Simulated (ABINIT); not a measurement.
# MgO (P6_3mc): G0W0 with ABINIT, start to end

Wanted: ground state, empty states, screening and self-energy for MgO (P6_3mc).

Program: ABINIT 10.8.3. Level of theory: PBEsol and many-body steps on it, plane waves. Results are calculated unless marked as measured.

**1. Set-up**

It takes space group P6_3mc (No. 186, hexagonal). Conventional cell: a = 3.308 Å, b = 3.308 Å, c = 4.983 Å, α = 90.00°, β = 90.00°, γ = 120.00°. Nearest to Mg lie 4 O at 1.97 to 1.99 Å. O has 4 Mg at 1.97 to 1.99 Å nearest. Farther neighbours and most contacts between anions are not listed.

The cell and positions are those that the Materials Project relaxed with its own functionals (PBE, PBE+U or r2SCAN), kept fixed. This is not the form that MgO usually takes at ambient conditions.

**2. Ground state**

This step: ABINIT 10.8.3; DFT, PBEsol, plane waves, norm-conserving pseudopotentials.

The ground-state density comes first.

Input file run.abi:

```
acell 3*1.0 Angstrom
rprim 
  3.307786986490 0.000000000027 0.000000000000
  -1.653893493269 2.864627560595 0.000000000000
  0.000000000000 0.000000000000 4.982881670000
ntypat 2
znucl 12 8
natom 4
typat 1 1 2 2
xred 
  0.333333333333 0.666666666667 0.002159740000
  0.666666666667 0.333333333333 0.502159740000
  0.333333333333 0.666666666667 0.402440260000
  0.666666666667 0.333333333333 0.902440260000
pp_dirpath "pseudos"
pseudos "Mg.upf, O.upf"
ecut 38
ngkpt 6 6 4
nshiftk 1
shiftk 0 0 0
kptopt 1
chksymbreak 0
nband 22
occopt 1
tolvrs 1e-10
nstep 60
prtwf 0
optforces 0
optstress 0
indata_prefix "in"
outdata_prefix "out"
tmpdata_prefix "tmp"
```

Started as:

```console
$ OMP_NUM_THREADS=1 mpirun -n 4 abinit run.abi > log
```

Numbers of over 12 decimals in the logs are rounded to 6 here.

Output:

```text
.Version 10.8.3 of ABINIT. v10.8.2 released Aug 2026.

 Symmetries : space group P6_3 m c (#186); Bravais hP (primitive hexag.)
================================================================================
 Values of the parameters that define the memory need of the present run
     intxc =       0    ionmov =       0      iscf =       7    lmnmax =       5
     lnmax =       5     mgfft =      54  mpssoang =       3    mqgrid =    3001
     natom =       4  nloc_mem =       1    nspden =       1   nspinor =       1
    nsppol =       1      nsym =      12    n1xccc =    2501    ntypat =       2
    occopt =       1   xclevel =       2
-    mband =          22        mffmem =           1         mkmem =           6
       mpw =        3588          nfft =       69984          nkpt =          21
================================================================================
  Rough estimation (10% accuracy) of disk space for files :
================================================================================

--------------------------------------------------------------------------------
------------- Echo of variables that govern the present computation ------------
--------------------------------------------------------------------------------
 -outvars: echo values of preprocessed input variables --------
            acell      1.8897261259E+00  1.8897261259E+00  1.8897261259E+00 Bohr

      chksymbreak           0
             ecut      3.80000000E+01 Hartree
-          fftalg         312

              ixc     -116133
              kpt      0.00000000E+00  0.00000000E+00  0.00000000E+00
                       1.66666667E-01  0.00000000E+00  0.00000000E+00
                       3.33333333E-01  0.00000000E+00  0.00000000E+00
                       5.00000000E-01  0.00000000E+00  0.00000000E+00
                       1.66666667E-01  1.66666667E-01  0.00000000E+00
                       3.33333333E-01  1.66666667E-01  0.00000000E+00
                       3.33333333E-01  3.33333333E-01  0.00000000E+00
                       0.00000000E+00  0.00000000E+00  2.50000000E-01
                       1.66666667E-01  0.00000000E+00  2.50000000E-01
   [... 10 further rows ...]
                       3.33333333E-01  1.66666667E-01  5.00000000E-01
                       3.33333333E-01  3.33333333E-01  5.00000000E-01
         kptrlatt        6    0    0      0    6    0      0    0    4
          kptrlen      3.75048689E+01
P           mkmem           6
            natom           4
            nband          22
            ngfft          36      36      54
             nkpt          21
            nstep          60
             nsym          12
           ntypat           2
              occ      2.000000  2.000000  2.000000  2.000000  2.000000  2.000000
                       2.000000  2.000000  2.000000  2.000000  2.000000  2.000000
                       2.000000  2.000000  2.000000  2.000000  0.000000  0.000000
                       0.000000  0.000000  0.000000  0.000000
        optforces           0
        optstress           0
            prtwf           0
            rprim      3.3077869865E+00  2.7000000000E-11  0.0000000000E+00
[...]
spgroup         186

           tolvrs      1.00000000E-10

             xred      3.3333333333E-01  6.6666666667E-01  2.1597400000E-03
[...]
znucl       12.00000    8.00000

================================================================================

 chkinp: Checking input parameters for consistency.

================================================================================
== DATASET  1 ==================================================================
-   mpi_nproc: 4, omp_nthreads: 1 (-1 if OMP is not activated)

--- !DatasetInfo
iteration_state: {dtset: 1, }
dimensions: {natom: 4, nkpt: 21, mband: 22, nsppol: 1, nspinor: 1, nspden: 1, mpw: 3588, }
cutoff_energies: {ecut:  38.0, pawecutdg:  -1.0, }
electrons: {nelect:   3.20000000E+01, charge:   0.00000000E+00, occopt:   1.00000000E+00, tsmear:   1.00000000E-02, }

 Real(R)+Recip(G) space primitive vectors, cartesian coordinates (Bohr,Bohr^-1):
 R(1)=  6.2508115  0.0000000  0.0000000  G(1)=  0.1599792  0.0923641  0.0000000
 R(2)= -3.1254057  5.4133615  0.0000000  G(2)=  0.0000000  0.1847281  0.0000000
 R(3)=  0.0000000  0.0000000  9.4162817  G(3)=  0.0000000  0.0000000  0.1061990
 Unit cell volume ucvol=  3.1862722E+02 bohr^3
 Angles (23,13,12)=  9.00000000E+01  9.00000000E+01  1.20000000E+02 degrees

 getcut: wavevector=  0.0000  0.0000  0.0000  ngfft=  36  36  54
         ecut(hartree)=     38.000   => boxcut(ratio)=   2.06660

--- Pseudopotential description ------------------------------------------------
- Mg Generated using ONCVPSP code by D. R. Hamann
- 12.00000  10.00000  180301                  znucl, zion, pspdat
12 -116133 1 -1 1510                          pspcod,pspxc,lmax,lloc,mmax
     nproj     2     2     0
  pspatm : epsatm=    9.18226799
         --- l  ekb(1:nproj) -->
[...]
pspatm: atomic psp has been read  and splines computed

- O Generated using ONCVPSP code by D. R. Hamann
-  8.00000   6.00000  180301                  znucl, zion, pspdat
12 -116133 2 -1 936                           pspcod,pspxc,lmax,lloc,mmax
     nproj     2     2     1
  pspatm : epsatm=    6.22910120
         --- l  ekb(1:nproj) -->
[...]
2   -1.335834
 pspatm: atomic psp has been read  and splines computed

   9.86327628E+02                                ecore*ucvol(ha*bohr**3)
--------------------------------------------------------------------------------

_setup2: Arith. and geom. avg. npw (full set) are    3564.771    3564.762

================================================================================

--- !BeginCycle
iteration_state: {dtset: 1, }
solver: {iscf: 7, nstep: 60, nline: 4, wfoptalg: 0, }
tolerances: {tolvrs: 1.00E-10, }

     iter   Etot(hartree)      deltaE(h)  residm     vres2
 ETOT  1  -151.45904139449    -1.515E+02 1.411E-01 8.507E+02
 ETOT  2  -151.45097332825     8.068E-03 1.166E-02 1.006E+03
 ETOT  3  -151.80292105416    -3.519E-01 1.010E-02 1.220E+01
 ETOT  4  -151.80654026092    -3.619E-03 1.328E-03 2.756E-01
 ETOT  5  -151.80656176708    -2.151E-05 5.158E-04 4.804E-02
 ETOT  6  -151.80657137005    -9.603E-06 3.499E-04 2.353E-03
 ETOT  7  -151.80657181473    -4.447E-07 1.015E-04 2.929E-05
 ETOT  8  -151.80657182419    -9.458E-09 1.247E-04 2.368E-06
 ETOT  9  -151.80657182455    -3.637E-10 2.645E-05 1.115E-07
 ETOT 10  -151.80657182458    -3.124E-11 4.217E-05 5.525E-10
 ETOT 11  -151.80657182458     1.791E-12 1.070E-05 2.856E-11

 At SCF step   11       vres2   =  2.86E-11 < tolvrs=  1.00E-10 =>converged.

--- !ResultsGS
iteration_state: {dtset: 1, }
comment   : Summary of ground state results
lattice_vectors:
- [  6.2508115,   0.0000000,   0.0000000, ]
- [ -3.1254057,   5.4133615,   0.0000000, ]
- [  0.0000000,   0.0000000,   9.4162817, ]
lattice_lengths: [   6.25081,    6.25081,    9.41628, ]
lattice_angles: [ 90.000,  90.000, 120.000, ] # degrees, (23, 13, 12)
lattice_volume:   3.1862722E+02
convergence: {deltae:  1.791E-12, res2:  2.856E-11, residm:  1.070E-05, diffor:  0.000E+00, }
etotal    :  -1.51806572E+02
entropy   :   0.00000000E+00
fermie    :   8.30057598E-02
cartesian_stress_tensor: null
pressure_GPa: null
xred      :
- [  3.3333E-01,   6.6667E-01,   2.1597E-03, Mg]
- [  6.6667E-01,   3.3333E-01,   5.0216E-01, Mg]
- [  3.3333E-01,   6.6667E-01,   4.0244E-01,  O]
- [  6.6667E-01,   3.3333E-01,   9.0244E-01,  O]
cartesian_forces: null
force_length_stats: {min: null, max: null, mean: null, }

 Integrated electronic density in atomic spheres:
 ------------------------------------------------
 Atom  Sphere_radius  Integrated_density
[...]
4        2.00000          6.26762334
================================================================================

 ----iterations are completed or convergence reached----

 Mean square residual over all n,k,spin=   57.487E-09; max=  10.704E-06
 reduced coordinates (array xred) for    4 atoms
       0.333333333333      0.666666666667      0.002159740000
       0.666666666667      0.333333333333      0.502159740000
       0.333333333333      0.666666666667      0.402440260000
       0.666666666667      0.333333333333      0.902440260000
 rms dE/dt=  0.0000E+00; max dE/dt=  0.0000E+00; dE/dt below (all hartree)
    1       0.000000000000      0.000000000000      0.000000000000
    2       0.000000000000      0.000000000000      0.000000000000
    3       0.000000000000      0.000000000000      0.000000000000
    4       0.000000000000      0.000000000000      0.000000000000

 cartesian coordinates (angstrom) at end:
    1     -1.6e-11     1.909752     0.010762
    2      1.653893     0.954876     2.502203
    3     -1.6e-11     1.909752     2.005312
    4      1.653893     0.954876     4.496753
 length scales=  1.889726125908  1.889726125908  1.889726125908 bohr
              =  1.000000000000  1.000000000000  1.000000000000 angstroms
 prteigrs : about to open file out_EIG
 Fermi (or HOMO) energy (hartree) =   0.08301   Average Vxc (hartree)=  -0.37585
 Eigenvalues (hartree) for nkpt=  21  k points:
 kpt#   1, nband= 22, wtk=  0.00694, kpt=  0.0000  0.0000  0.0000 (reduced coord)
  -2.54541   -2.54524   -1.33386   -1.33203   -1.33169   -1.33169   -1.33135   -1.33135
  -0.51013   -0.47903   -0.03885    0.05403    0.05403    0.06667    0.06667    0.08301
   0.20666    0.39239    0.45845    0.59763    0.59763    0.66826
 prteigrs : prtvol=0 or 1, do not print more k-points.

--- !EnergyTerms
iteration_state     : {dtset: 1, }
comment             : Components of total free energy in Hartree
kinetic             :  9.03335428210276E+01
hartree             :  4.94807355857032E+01
xc                  : -2.40310660687747E+01
Ewald energy        : -8.35302083942087E+01
psp_core            :  3.09555355590905E+00
local_psp           : -1.45572690320168E+02
non_local_psp       : -4.15824390040710E+01
total_energy        : -1.51806571824582E+02
total_energy_eV     : -4.13086726059697E+03
band_energy         : -2.77737050377900E+01

== END DATASET(S) ==============================================================
================================================================================

 -outvars: echo values of variables after computation  --------
           etotal     -1.5180657182E+02
            nband          22
             nkpt          21
          spgroup         186
 [... the other variables as echoed above ...]

 Calculation completed.
```

The job ended after 17 s (4 MPI ranks of Arm Neoverse V2, shared host; peak memory 0.31 GiB; 66 s of CPU time).

This step gave:

```yaml
total_energy: -4130.8673 eV
gap: 3.365 eV
k_of_the_valence_top: 0, 0, 0
k_of_the_conduction_bottom: 0, 0, 0
least_direct_gap: 3.365 eV
```

The gap is direct, at Γ.

(Continued in part 2 of 3.)

[Paths, hosts, dates, memory and timing lines, banners, echoed tables and standing remarks are left out of the program output.]

[Logs are printed without paths, hosts, clocks, repeated set-up lines and the standing remarks that a program may print on its own settings, such as how far it seeks lower states.]

[Runs of the session that timed out or met a known fault of the program may be left out.]

[Hosts, paths, dates, database ids (printed as entryN), source tags and the programs' standing remarks are cut or masked in the printed files.]

[G0W0 gaps are taken among the corrected bands and points alone; a level outside them can change the order at an edge.]

[Where the unnamed code stands beside ABINIT at settings called matched, ABINIT's density can come from a denser mesh and the files from another edition; pairs whose starting gaps differed by over 0.03 eV were left out, so agreement reads better than it is.]
